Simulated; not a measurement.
# Bands by layer and vacuum level of monolayer HfBrN, part 3 of 4

Aim: the bands that angle-resolved photoemission would see on monolayer HfBrN, and the vacuum level.

DFT, r2SCAN, plane-wave PAW, default files, scalar-relativistic (the session's first sound run).

So far, gap on the k-mesh (eV): step 2 (the crystal that the slab is cut from) 2.48.

## (4) Bands by layer (continued)

Peaks of A(k,E) at the labelled points: for each region the eleven nearest the zero at most, each over 6 % of that point's highest, and the highest may be left out; weight and spread sum the levels within three half widths or 0.3 eV, so near peaks share levels. Peaks of the spectral function, the first 40 of 104 rows:

| point | weight on | E (eV) | A (1/eV) | weight near the peak | rms spread of levels (eV) |
| --- | --- | --- | --- | --- | --- |
| X | total | -4.35 | 8.062 | 2 | 0 |
| X | total | -3.43 | 8.625 | 2 | 0 |
| X | total | -3.11 | 8.824 | 2 | 0 |
| X | total | -2.75 | 8.393 | 2 | 0 |
| X | total | -1.31 | 14.14 | 4 | 0.029 |
| X | total | 4.31 | 8.821 | 4 | 0.124 |
| X | total | 4.55 | 8.907 | 4 | 0.124 |
| X | total | 5.09 | 8.249 | 2 | 0 |
| X | top | -4.35 | 3.086 | 0.772 | 0 |
| X | top | -3.43 | 1.939 | 0.467 | 0 |
| X | top | -3.11 | 0.552 | 0.078 | 0 |
| X | top | -2.75 | 2.532 | 0.63 | 0 |
| X | top | -1.27 | 3.899 | 1.015 | 0.016 |
| X | top | 4.31 | 1.085 | 0.387 | 0.117 |
| X | top | 4.55 | 0.666 | 0.387 | 0.117 |
| X | top | 5.09 | 1.691 | 0.417 | 0 |
| X | middle | -4.35 | 1.883 | 0.455 | 0 |
| X | middle | -3.43 | 4.721 | 1.06 | 0 |
| X | middle | -3.11 | 7.699 | 1.839 | 0 |
| X | middle | -2.75 | 3.305 | 0.734 | 0 |
| X | middle | -1.33 | 7.654 | 1.964 | 0.015 |
| X | middle | 4.31 | 6.602 | 3.205 | 0.123 |
| X | middle | 4.55 | 7.532 | 3.205 | 0.123 |
| X | middle | 5.09 | 4.786 | 1.145 | 0 |
| Γ | total | -3.85 | 9.191 | 3 | 0.05 |
| Γ | total | -2.45 | 5.572 | 3 | 0.121 |
| Γ | total | -2.33 | 6.094 | 3 | 0.121 |
| Γ | total | -2.17 | 5.613 | 4 | 0.218 |
| Γ | total | -1.83 | 6.839 | 2 | 0.041 |
| Γ | total | -1.39 | 4.396 | 1 | 0 |
| Γ | total | -0.69 | 4.137 | 1 | 0 |
| Γ | total | -0.01 | 4.049 | 1 | 0 |
| Γ | total | 2.55 | 4 | 1 | 0 |
| Γ | total | 3.67 | 4.275 | 1 | 0 |
| Γ | total | 3.97 | 4.308 | 1 | 0 |
| Γ | top | -4.93 | 0.614 | 0.152 | 0 |
| Γ | top | -3.81 | 1.102 | 0.297 | 0.031 |
| Γ | top | -2.43 | 1.477 | 0.88 | 0.122 |
| Γ | top | -2.33 | 1.733 | 0.88 | 0.122 |
| Γ | top | -2.17 | 1.951 | 1.353 | 0.225 |

The DOS has structure finer than the step of the table below, so its rows give means over 1 eV, whole bins alone (the curve runs from -17.3 to 6.15 eV). Peaks (eV: height): total -11.5: 106; Hf 4f -11.5: 106; Br 4p -3.6: 4.10, -3.0: 4.26, -2.0: 6.58; N 2p -5.0: 1.94, -3.9: 4.97, -1.3: 2.50, -0.6: 1.87; Hf 5d 3.6: 5.37, 4.0: 5.00, 4.4: 4.70, 5.4: 4.43.

* holds the states left over by the projection beside any projected weight of its own. DOS against E, zero at the valence-band maximum; means over each step; 7 of 9 lines; values in states/eV/cell:

| E (eV) | total | Hf 4f | Br 4p | N 2p | Hf 5d | Hf 6s | Hf 6p* |
| --- | --- | --- | --- | --- | --- | --- | --- |
| -16 | 0.0294 | 1.4e-4 | 7.7e-5 | 6.2e-5 | 1.2e-4 | 0.00993 | 1.9e-4 |
| -15 | 4.02 | 0.0129 | 0.0127 | 0.00838 | 0.242 | 0.333 | 0.0199 |
| -14 | 3.77 | 0.162 | 0.00244 | 0.0127 | 0.630 | 0.149 | 0.0984 |
| -13 | 0.178 | 0.0106 | 1.3e-4 | 3.0e-4 | 0.0252 | 0.00207 | 0.00719 |
| -12 | 7.38 | 7.35 | 0.00143 | 0.0162 | 0.00293 | 0.00186 | 7.4e-4 |
| -11 | 20.6 | 20.4 | 0.00431 | 0.0410 | 0.0422 | 0.0141 | 0.00697 |
| -10 | 0 | 0 | 0 | 0 | 0 | 0 | 0 |
| -9 | 0 | 0 | 0 | 0 | 0 | 0 | 0 |
| -8 | 0 | 0 | 0 | 0 | 0 | 0 | 0 |
| -7 | 0 | 0 | 0 | 0 | 0 | 0 | 0 |
| -6 | 0.0177 | 0 | 0.00152 | 0.00911 | 0.00450 | 0.00220 | 2.4e-4 |
| -5 | 1.98 | 0.00681 | 0.257 | 0.979 | 0.493 | 0.188 | 0.0256 |
| -4 | 6.00 | 0.00918 | 1.89 | 2.31 | 1.47 | 0.145 | 0.105 |
| -3 | 5.73 | 0.00955 | 2.97 | 1.43 | 1.11 | 0.0733 | 0.0763 |
| -2 | 6.69 | 0.0146 | 4.36 | 1.55 | 0.603 | 0.0404 | 0.0758 |
| -1 | 3.34 | 0.0157 | 1.19 | 1.80 | 0.215 | 0.0273 | 0.0629 |
| 0 | 0.236 | 0.00177 | 0.0117 | 0.193 | 0.0206 | 6.5e-4 | 0.00617 |
| 1 | 0 | 0 | 0 | 0 | 0 | 0 | 0 |
| 2 | 0.0147 | 0 | 0 | 0 | 0.0146 | 0 | 1.2e-4 |
| 3 | 0.669 | 4.5e-4 | 0.0230 | 0.0641 | 0.552 | 0.00643 | 0.0158 |
| 4 | 5.74 | 0.00272 | 0.359 | 0.567 | 4.35 | 0.159 | 0.233 |
| 5 | 4.51 | 0.00135 | 0.227 | 0.307 | 3.50 | 0.205 | 0.229 |

This run's widths, added to any smearing of the DOS itself: Gaussian 0.2 eV, Lorentzian 0.1 eV plus 0.03 an eV of depth. Intensity against binding energy, zero at the valence-band maximum; values in % of the maximum within 13 eV:

| binding energy (eV) | 21.2 eV | 100 eV | 150 eV | 1486.7 eV | 9251.7 eV |
| --- | --- | --- | --- | --- | --- |
| -1 | 0.726 | 0.106 | 0.0626 | 0.0585 | 0.213 |
| 0 | 3.08 | 0.434 | 0.163 | 0.0998 | 0.477 |
| 1 | 34.2 | 3.96 | 1.27 | 0.671 | 4.85 |
| 2 | 89.8 | 4.82 | 2.11 | 2.58 | 20.2 |
| 3 | 74.1 | 4.57 | 1.79 | 2.21 | 18.5 |
| 4 | 63.3 | 6.12 | 1.90 | 1.64 | 14.2 |
| 5 | 24.9 | 3.17 | 0.983 | 0.688 | 6.07 |
| 6 | 1.79 | 0.409 | 0.270 | 0.256 | 0.721 |
| 7 | 0.685 | 0.399 | 0.343 | 0.337 | 0.599 |
| 8 | 0.390 | 0.589 | 0.548 | 0.542 | 0.783 |
| 9 | 0.257 | 1.11 | 1.07 | 1.07 | 1.34 |
| 10 | 0.183 | 3.13 | 3.09 | 3.07 | 3.43 |
| 11 | - | 33.1 | 33.0 | 32.9 | 33.4 |
| 12 | - | 18.6 | 18.5 | 18.5 | 19.4 |
| 13 | - | 3.66 | 3.01 | 2.75 | 5.94 |
| 14 | - | 8.26 | 4.26 | 2.68 | 22.4 |
| 15 | - | 4.87 | 2.55 | 2.48 | 53.0 |
| 16 | - | 0.858 | 0.555 | 0.512 | 5.58 |
| 17 | - | 0.382 | 0.282 | 0.265 | 1.73 |

Maxima picked by a test of local sharpness, so broad peaks and shoulders can be missing; peaks within 0.45 eV of a curve's cut are left out. Valence peaks, by row:

| photon energy (eV) | binding energy (eV) | height (% of the maximum within 13 eV) | main shell | its share (%) |
| --- | --- | --- | --- | --- |
| 21.2 | 4.928 | 26.09 | N 2p | 50.62 |
| 21.2 | 3.679 | 95.93 | Br 4p | 43 |
| 21.2 | 3.079 | 75.18 | Br 4p | 60.52 |
| 21.2 | 1.829 | 100 | Br 4p | 73.76 |
| 100 | 13.93 | 8.363 | N 2s | 70.2 |
| 100 | 11.43 | 100 | Hf 4f | 99.31 |
| 100 | 3.779 | 8.651 | N 2p | 72.53 |
| 100 | 1.629 | 6.034 | N 2p | 68.36 |
| 150 | 13.88 | 4.349 | N 2s | 58.22 |
| 150 | 11.43 | 100 | Hf 4f | 99.73 |
| 1487 | 11.43 | 100 | Hf 4f | 99.89 |
| 9252 | 14.73 | 67.26 | Br 4s | 92.98 |
| 9252 | 11.43 | 100 | Hf 4f | 98.39 |
| 9252 | 4.928 | 6.38 | Hf 5d | 44.47 |
| 9252 | 3.679 | 20.8 | Br 4p | 48.64 |
| 9252 | 3.029 | 18.73 | Br 4p | 62.05 |
| 9252 | 1.879 | 21.98 | Br 4p | 82.96 |

From the valence-band maximum. The planar mean, electrostatic potential by z:

z (Å), planar mean, electrostatic potential (eV) and a bar from the least value:
```
        0        6.4 ##############################
        1        6.4 ##############################
        2        6.4 ##############################
        3        6.4 ##############################
        4        6.4 ##############################
        5        6.4 ##############################
        6        6.1 #############################
        7       -1.1 ################
        8       -2.1 ###############
        9       -3.4 ############
       10      -10.3 
       11       -9.8 #
       12       -1.9 ###############
       13       -3.7 ############
       14        1.0 ####################
       15        6.2 ##############################
       16        6.4 ##############################
       17        6.4 ##############################
       18        6.4 ##############################
       19        6.4 ##############################
       20        6.4 ##############################
```

The intensity has structure finer than the step of the table below, so its rows give means over 1 eV, whole bins alone (the curve runs from -17.3 to 1.45 eV). Peaks (eV: height): Br K-beta valence -2.4: 100.0; Br K-beta valence, E along x -3.1: 94.4; Br K-beta valence, E along y -2.0: 123; Br K-beta valence, E along z -2.8: 97.0; Br L3-N1 -14.8: 100.0.

Shapes are the site's partial DOS without matrix elements, which overweights lines from ligand s bands. Intensity against emission energy less the core level's binding energy, zero at the valence-band maximum; means over each step; 7 of 10 lines; values in % of the unpolarised maximum:

| emission energy less the core level's binding energy (eV) | Br K-beta valence | Br K-beta valence, E along x | Br K-beta valence, E along y | Br K-beta valence, E along z | Br L3-N1 | Hf L-beta5 | N K |
| --- | --- | --- | --- | --- | --- | --- | --- |
| -16 | 1.39 | 1.44 | 1.26 | 1.48 | 36.4 | 20.9 | 0.118 |
| -15 | 1.67 | 1.74 | 1.48 | 1.78 | 88.1 | 26.8 | 0.339 |
| -14 | 1.93 | 2.00 | 1.73 | 2.06 | 62.4 | 29.7 | 0.447 |
| -13 | 2.25 | 2.33 | 2.05 | 2.38 | 21.1 | 27.9 | 0.263 |
| -12 | 2.73 | 2.83 | 2.48 | 2.87 | 9.04 | 24.4 | 0.921 |
| -11 | 3.39 | 3.53 | 3.06 | 3.58 | 5.05 | 22.3 | 1.20 |
| -10 | 4.33 | 4.55 | 3.86 | 4.59 | 3.09 | 22.2 | 0.332 |
| -9 | 5.79 | 6.15 | 5.05 | 6.18 | 2.11 | 24.8 | 0.363 |
| -8 | 8.21 | 8.85 | 6.90 | 8.88 | 1.58 | 30.8 | 0.540 |
| -7 | 12.6 | 13.8 | 10.0 | 13.8 | 1.30 | 41.5 | 1.02 |
| -6 | 21.3 | 24.1 | 15.8 | 24.0 | 1.35 | 58.3 | 4.64 |
| -5 | 39.0 | 45.2 | 27.4 | 44.5 | 2.06 | 79.3 | 33.6 |
| -4 | 67.5 | 76.6 | 50.9 | 75.0 | 2.85 | 96.0 | 74.8 |
| -3 | 92.7 | 93.0 | 90.3 | 95.0 | 2.69 | 97.7 | 57.4 |
| -2 | 96.3 | 81.6 | 119 | 88.2 | 1.59 | 84.0 | 56.9 |
| -1 | 68.1 | 56.3 | 89.8 | 58.3 | 0.859 | 63.9 | 61.4 |
| 0 | 35.8 | 30.8 | 46.1 | 30.5 | 0.518 | 45.2 | 12.3 |

Sums over each group's atoms; left-over states aren't shared out by site. Site centres, by row:

| group | element | shell | occupied states | centre of occupied part (eV) | centre up to the window's top (eV) |
| --- | --- | --- | --- | --- | --- |
| layer 1 | Br | 4s | 1.853 | -14.37 | -13.94 |
| layer 1 | Br | 4p | 5.348 | -2.579 | -2.141 |
| layer 2 | Hf | 6s | 0.4936 | -9.456 | -4.378 |
| layer 2 | Hf | 5d | 2.427 | -5.396 | 1.146 |
| layer 2 | Hf | 4f | 13.99 | -11.42 | -11.42 |
| layer 3 | N | 2s | 1.456 | -13.43 | -12.76 |
| layer 3 | N | 2p | 4.177 | -2.887 | -2.031 |
| inner group | N | 2s | 1.456 | -13.43 | -12.76 |
| inner group | N | 2p | 4.177 | -2.887 | -2.031 |
| inner group | Hf | 6s | 0.4936 | -9.456 | -4.378 |
| inner group | Hf | 5d | 2.427 | -5.396 | 1.146 |
| inner group | Hf | 4f | 13.99 | -11.42 | -11.42 |
| other layers | Br | 4s | 1.853 | -14.37 | -13.94 |
| other layers | Br | 4p | 5.348 | -2.579 | -2.141 |

Recipe: projected DOS times atomic cross section and asymmetry factor (linear light, 30° from the polarisation), occupied states only, Fermi edge at 77 K, a Lorentzian width of 0.1 eV growing by 0.03 eV per eV of binding energy, and a resolution of 0.2 eV. Each atom is damped by exp[−depth/(λ cos θ)], θ = 45° from the normal, λ from the universal curve. Curves are cut 10 eV under the photon energy, above any shell that the free atom's threshold puts out of reach, or at the lower edge of the window: 10.4 eV at 21.2 eV, 17.3 eV at 100 eV, 17.3 eV at 150 eV, 17.3 eV at 1486.7 eV and 17.3 eV at 9251.7 eV. A star in tables and legends marks shells that hold the states left over by the projection (0.3 % of the filled ones), a stand-in for orbitals that the files don't project on. Matrix elements of the solid and inelastic losses aren't modelled, nor non-dipole terms, which matter above 3 keV.

Share of each shell in the spectrum's area (%), by photon energy:

| shell | 21.2 eV | 100 eV | 150 eV | 1486.7 eV | 9251.7 eV |
| --- | --- | --- | --- | --- | --- |
| Br 4s | 0.0 | 3.9 | 2.3 | 2.8 | 33.6 |
| Br 4p | 53.8 | 2.6 | 2.7 | 5.0 | 16.0 |
| Hf 6s | 0.0 | 0.1 | 0.1 | 0.1 | 2.4 |
| Hf 5d | 15.8 | 2.4 | 0.3 | 2.3 | 9.0 |
| Hf 4f | 0.0 | 70.1 | 86.3 | 88.7 | 36.2 |
| N 2s | 0.0 | 7.5 | 3.9 | 1.0 | 2.4 |
| N 2p | 30.3 | 13.4 | 4.3 | 0.1 | 0.0 |

Cross sections used, in Mb an electron:

| shell | 21.2 eV | 100 eV | 150 eV | 1486.7 eV | 9251.7 eV |
| --- | --- | --- | --- | --- | --- |
| Br 4s | - | 0.072 | 0.046 | 0.0013 | 2.9e-5 |
| Br 4p | 3.2 | 0.032 | 0.026 | 8.7e-4 | 6.5e-6 |
| Hf 6s | 0.019 | 0.0078 | 0.0051 | 2.0e-4 | 7.6e-6 |
| Hf 5d | 4.4 | 0.045 | 0.0071 | 1.0e-3 | 7.9e-6 |
| Hf 4f | - | 0.39 | 0.50 | 0.0073 | 6.5e-6 |
| N 2s | - | 0.23 | 0.12 | 5.8e-4 | 2.6e-6 |
| N 2p | 3.1 | 0.17 | 0.053 | 2.8e-5 | 2.1e-8 |

Regions along c: top from 11.9 to 17.4 Å, middle from 9.0 to 11.9 Å.

States with weight above 0.08 nearest the zero at X of the zone, within the window kept, -5.4 to 5.3 eV (levels that the program groups as degenerate share a row):

| E (eV) | weight, total | weight, top | weight, middle |
| --- | --- | --- | --- |
| -4.35 | 2.00 | 0.77 | 0.46 |
| -3.43 | 2.00 | 0.47 | 1.06 |
| -3.11 | 2.00 | 0.08 | 1.84 |
| -2.74 | 2.00 | 0.63 | 0.73 |
| -1.33 | 2.00 | 0.09 | 1.82 |
| -1.27 | 2.00 | 0.93 | 0.15 |
| 4.31 | 2.00 | 0.26 | 1.48 |
| 4.56 | 2.00 | 0.13 | 1.73 |
| 5.09 | 2.00 | 0.42 | 1.15 |

States with weight above 0.08 nearest the zero at Γ of the zone, within the window kept, -5.4 to 5.3 eV (levels that the program groups as degenerate share a row):

| E (eV) | weight, total | weight, top | weight, middle |
| --- | --- | --- | --- |
| -2.46 | 1.00 | 0.25 | 0.50 |
| -2.32 | 1.00 | 0.27 | 0.46 |
| -2.16 | 1.00 | 0.36 | 0.28 |
| -1.87 | 1.00 | 0.47 | 0.05 |
| -1.79 | 1.00 | 0.49 | 0.03 |
| -1.40 | 1.00 | 0.44 | 0.12 |
| -0.70 | 1.00 | 0.26 | 0.49 |
| 0.00 | 1.00 | 0.02 | 0.96 |
| 2.54 | 1.00 | 0.03 | 0.94 |
| 3.66 | 1.00 | 0.27 | 0.45 |

States with weight above 0.08 nearest the zero at Y of the zone, within the window kept, -5.4 to 5.3 eV (levels that the program groups as degenerate share a row):

| E (eV) | weight, total | weight, top | weight, middle |
| --- | --- | --- | --- |
| -4.20 | 2.00 | 0.35 | 1.29 |
| -3.85 | 2.00 | 0.12 | 1.75 |
| -3.56 | 2.00 | 0.14 | 1.71 |
| -2.98 | 2.00 | 0.93 | 0.13 |
| -1.77 | 2.00 | 0.60 | 0.80 |
| -1.28 | 2.00 | 0.86 | 0.28 |
| 3.57 | 2.00 | 0.38 | 1.22 |
| 4.53 | 2.00 | 0.40 | 1.19 |
| 5.19 | 2.00 | 0.17 | 1.64 |

States with weight above 0.08 nearest the zero at S of the zone, within the window kept, -5.4 to 5.3 eV (levels that the program groups as degenerate share a row):

| E (eV) | weight, total | weight, top | weight, middle |
| --- | --- | --- | --- |
| -5.41 | 2.00 | 0.16 | 1.68 |
| -3.78 | 2.00 | 0.81 | 0.37 |
| -2.91 | 2.00 | 0.84 | 0.31 |
| -2.63 | 2.00 | 0.41 | 1.17 |
| -1.94 | 2.00 | 0.62 | 0.77 |
| -1.75 | 2.00 | 0.16 | 1.68 |
| 3.93 | 2.00 | 0.43 | 1.12 |
| 3.94 | 2.00 | 0.17 | 1.65 |

The largest force component on a free atom is 0.031 eV/Å, a little over the usual target of 0.03 eV/Å.

## (5) With spin–orbit coupling

This step: DFT, r2SCAN, plane-wave PAW, default files, with spin-orbit coupling.

Spin–orbit coupling splits and shifts levels of heavy atoms, so the bands are solved again with spinors.

Input file input.yaml:

```yaml
crystal:
  lattice:
    - [3.5605061153, 0.0, 0.0]
    - [0.0, 4.097948265, 0.0]
    - [0.0, 0.0, 20.8658184]
  atoms:
    - { symbol: Br, position: [0.5, 0.5, 0.6408747507] }
    - { symbol: Hf, position: [0.0, 0.5, 0.5414245508] }
    - { symbol: "N", position: [0.0, 0.0, 0.5144616283] }
    - { symbol: "N", position: [0.5, 0.5, 0.4855383717] }
    - { symbol: Hf, position: [0.5, 0.0, 0.4585754492] }
    - { symbol: Br, position: [0.0, 0.0, 0.3591252493] }
kpoints:
  mp_grid: { grid: [8, 6, 1] }
  band_path:
    path:
      - [0.5, 0.0, 0.0]
      - [0.0, 0.0, 0.0]
      - [0.0, 0.5, 0.0]
      - [0.5, 0.5, 0.0]
      - [0.5, 0.0, 0.0]
    npoints: 15
scf:
  occupations: { method: fermi_dirac, width: 0.02 }
  n_extra_bands: 18
hamiltonian:
  xc: r2scan
  pseudopotentials: { kind: paw_fr }
output:
  forces: true
  write_potential: true
  volumetric_format: []
  fatbands: true
magnetization:
  noncollinear: true
  spin_orbit: true
```

Run with:

```
dft run input.yaml --threads 4 --pin off --max-ram 12288MiB --backend cpu --events-out ev --progress --plain --runs-dir out
```

Numbers of over 12 decimals in the logs are rounded to 6 here.

Output:

```text
[...]
non-collinear run that drives no moment, with spin-orbit: no starting moment large enough to seed its density (crystal.atoms[].spin), no starting occupations that ask for one, no magnetisation constraint and no magnetic field, so the semilocal B_xc is pinned to zero
Crystal: 6 atoms, lattice volume = 304.448 Å³
Basis set: ecut = 500 eV, 7735 PW (Γ), exchange–correlation on 108×120×640 points (64 copies of the dense FFT grid, shifted against one another)
Bands: 94, of which v1, the nominal top of the filled ones, is band 76 counted from 1 (75 counted from 0)
Symmetry: 8 space group operations + 8 with time reversal
[...]
k-points: 20 of 48
Projection manifold: j_resolved (fully-relativistic pseudo-atomic orbitals)
[...]
SCF iter   1: F=—  HF=-37780.829640 eV  |F-HF|=—  |Δ(HF+E_count)|=         —  Δρ=7.60e-2  dr2=2.47e1  dr2_τ=5.78e-1  dr2_m=0.00e0 (ungated)  ethr=3.10e-3  |M|=0.00e0 ∫|m|=0.00e0 μB  |m|>n=0.0e0 m-floor=0.0e0 τ_xc=0.0e0  β_m=0.30  ⟨swp⟩=7.2  Hψ=4827  notcnv=0  defer=58
[...]
spin=Noncollinear: Resta preconditioning applied to the charge; magnetization (m_x, m_y, m_z) channels mix plain (no charge-response kernel on spin).
SCF iter   2: F=—  HF=-37775.200188 eV  |F-HF|=—  |Δ(HF+E_count)|=    5.63e0  Δρ=2.78e-2  dr2=3.40e0  dr2_τ=1.12e-1  dr2_m=0.00e0 (ungated)  ethr=3.10e-3  |M|=0.00e0 ∫|m|=0.00e0 μB  |m|>n=0.0e0 m-floor=0.0e0 τ_xc=0.0e0  β_m=0.38  ⟨swp⟩=3.0  Hψ=1988  notcnv=0  defer=224
[...]
SCF iter  10: F=-37774.894787 eV  HF=-37774.894787 eV  |F-HF|=4.23e-9  |Δ(HF+E_count)|=   7.57e-8  Δρ=1.28e-6  dr2=7.02e-9  dr2_τ=2.51e-10  dr2_m=0.00e0 (ungated)  ethr=1.32e-10  |M|=0.00e0 ∫|m|=0.00e0 μB  |m|>n=0.0e0 m-floor=0.0e0 τ_xc=0.0e0  ⟨swp⟩=25.4  Hψ=9566  notcnv=0
SCF 1 converged in 10 iterations: F = -37774.894787 eV  dr2 = 7.02e-9
[...]
SCF converged after 10 iterations
Magnetization: |M| = 0.0000 μB,  M = (+0.0000, +0.0000, +0.0000) μB
Absolute magnetization: 0.0000 μB (∫|m|)
  site 0: m = (+0.0000, +0.0000, +0.0000) μB, |m| = 0.0000 μB  (R = 1.13 Å)
  site 1: m = (+0.0000, +0.0000, +0.0000) μB, |m| = 0.0000 μB  (R = 0.88 Å)
  site 2: m = (+0.0000, +0.0000, +0.0000) μB, |m| = 0.0000 μB  (R = 0.88 Å)
  site 3: m = (+0.0000, +0.0000, +0.0000) μB, |m| = 0.0000 μB  (R = 0.88 Å)
  site 4: m = (+0.0000, +0.0000, +0.0000) μB, |m| = 0.0000 μB  (R = 0.88 Å)
  site 5: m = (+0.0000, +0.0000, +0.0000) μB, |m| = 0.0000 μB  (R = 1.13 Å)
Free energy (F): -37774.894787 eV
[...]
Internal energy: -37774.894787 eV  (E = F + TS)
E sigma→0 (E₀):  -37774.894787 eV
Fermi energy:    1.028358 eV
[...]
--- Forces (eV/Å), atoms counted from 1 ---
  atom   1  Br     0.00000000     0.00000000     0.02082124
  atom   2  Hf     0.00000000     0.00000000    -0.00719284
  atom   3  N      0.00000000     0.00000000     0.00281173
  atom   4  N      0.00000000     0.00000000    -0.00281173
  atom   5  Hf     0.00000000     0.00000000     0.00719284
  atom   6  Br     0.00000000     0.00000000    -0.02082124
  max |Σ_I F_I| component: 3.47e-18 eV/Å
--- Band table (eV; the first three rows and the last of 20) ---
  k-point 0: bands = [... 72 lower, -0.9333, -0.9333, -0.2493, -0.2493, 2.3060, 2.3060, 3.4132, 3.4132, ... 14 higher]
  k-point 1: bands = [... 72 lower, -1.1754, -1.1754, -0.7322, -0.7322, 2.9809, 2.9809, 3.5689, 3.5689, ... 14 higher]
  k-point 2: bands = [... 72 lower, -1.5152, -1.5152, -1.3840, -1.3840, 3.4235, 3.4235, 3.5261, 3.5261, ... 14 higher]
  k-point 19: bands = [... 72 lower, -1.9736, -1.9736, -1.9736, -1.9736, 3.5801, 3.5801, 3.5801, 3.5801, ... 14 higher]
```

Wall time 3 min (4 threads of Intel Xeon Platinum 8488C (Sapphire Rapids), shared host); peak memory 3.6 GiB; 12 min of CPU time.

Numbers from this step:

```yaml
free_energy: -37774.8948 eV
fermi_energy: 1.028 eV
gap_on_the_k_mesh: 2.555 eV
gap_on_the_path: 2.555 eV
least_direct_gap_on_the_path: 2.555 eV
valence_top_on_path: 0 eV
ionisation_potential_upper_face: 6.387 eV
upper_vacuum_level_less_the_lowest_empty_level_kohn_sham_affinity: 3.831 eV
ionisation_potential_lower_face: 6.387 eV
```

Electronic bands along the path, in eV, zero at the valence-band maximum; v1 is the highest filled band, c1 the lowest empty one:

| point | v4 | v3 | v2 | v1 | c1 | c2 |
| --- | --- | --- | --- | --- | --- | --- |
| X | -1.23 | -1.23 | -1.23 | -1.23 | 4.25 | 4.25 |
| 0.47 of the way | -1.20 | -1.20 | -1.06 | -1.06 | 3.66 | 3.66 |
| Γ | -0.68 | -0.68 | 0.00 | 0.00 | 2.56 | 2.56 |
| 0.47 of the way | -1.06 | -1.06 | -0.90 | -0.90 | 3.71 | 3.71 |
| Y | -1.23 | -1.23 | -1.23 | -1.23 | 3.56 | 3.56 |
| 0.47 of the way | -1.60 | -1.60 | -1.60 | -1.60 | 3.56 | 3.56 |
| S | -1.72 | -1.72 | -1.72 | -1.72 | 3.83 | 3.83 |
| 0.47 of the way | -0.84 | -0.84 | -0.79 | -0.79 | 3.54 | 3.54 |
| X | -1.23 | -1.23 | -1.23 | -1.23 | 4.25 | 4.25 |

Side by side:

| quantity | this run | base run | difference |
| --- | --- | --- | --- |
| ionisation potential, upper face (eV) | 6.3866 | 6.3956 | -0.00900 |
| upper vacuum level less the lowest empty level (Kohn–Sham affinity) (eV) | 3.8312 | 3.8526 | -0.0214 |
| gap on the k-mesh (eV) | 2.5553 | 2.5430 | 0.0123 |

The path shows a direct gap of 2.56 eV (valence top at Γ, conduction bottom at Γ).

[end of part 3 of 4]

[Logs are printed without paths, hosts, clocks, repeated set-up lines and the standing remarks that a program may print on its own settings, such as how far it seeks lower states.]

[Hosts, paths, dates, database ids (printed as entryN), source tags and the programs' standing remarks are cut or masked in the printed files.]

[Maps of the electrostatic potential energy from the program leave out the sawtooth potential of an applied field or a dipole correction, so their vacuum need not be flat; work functions include it.]
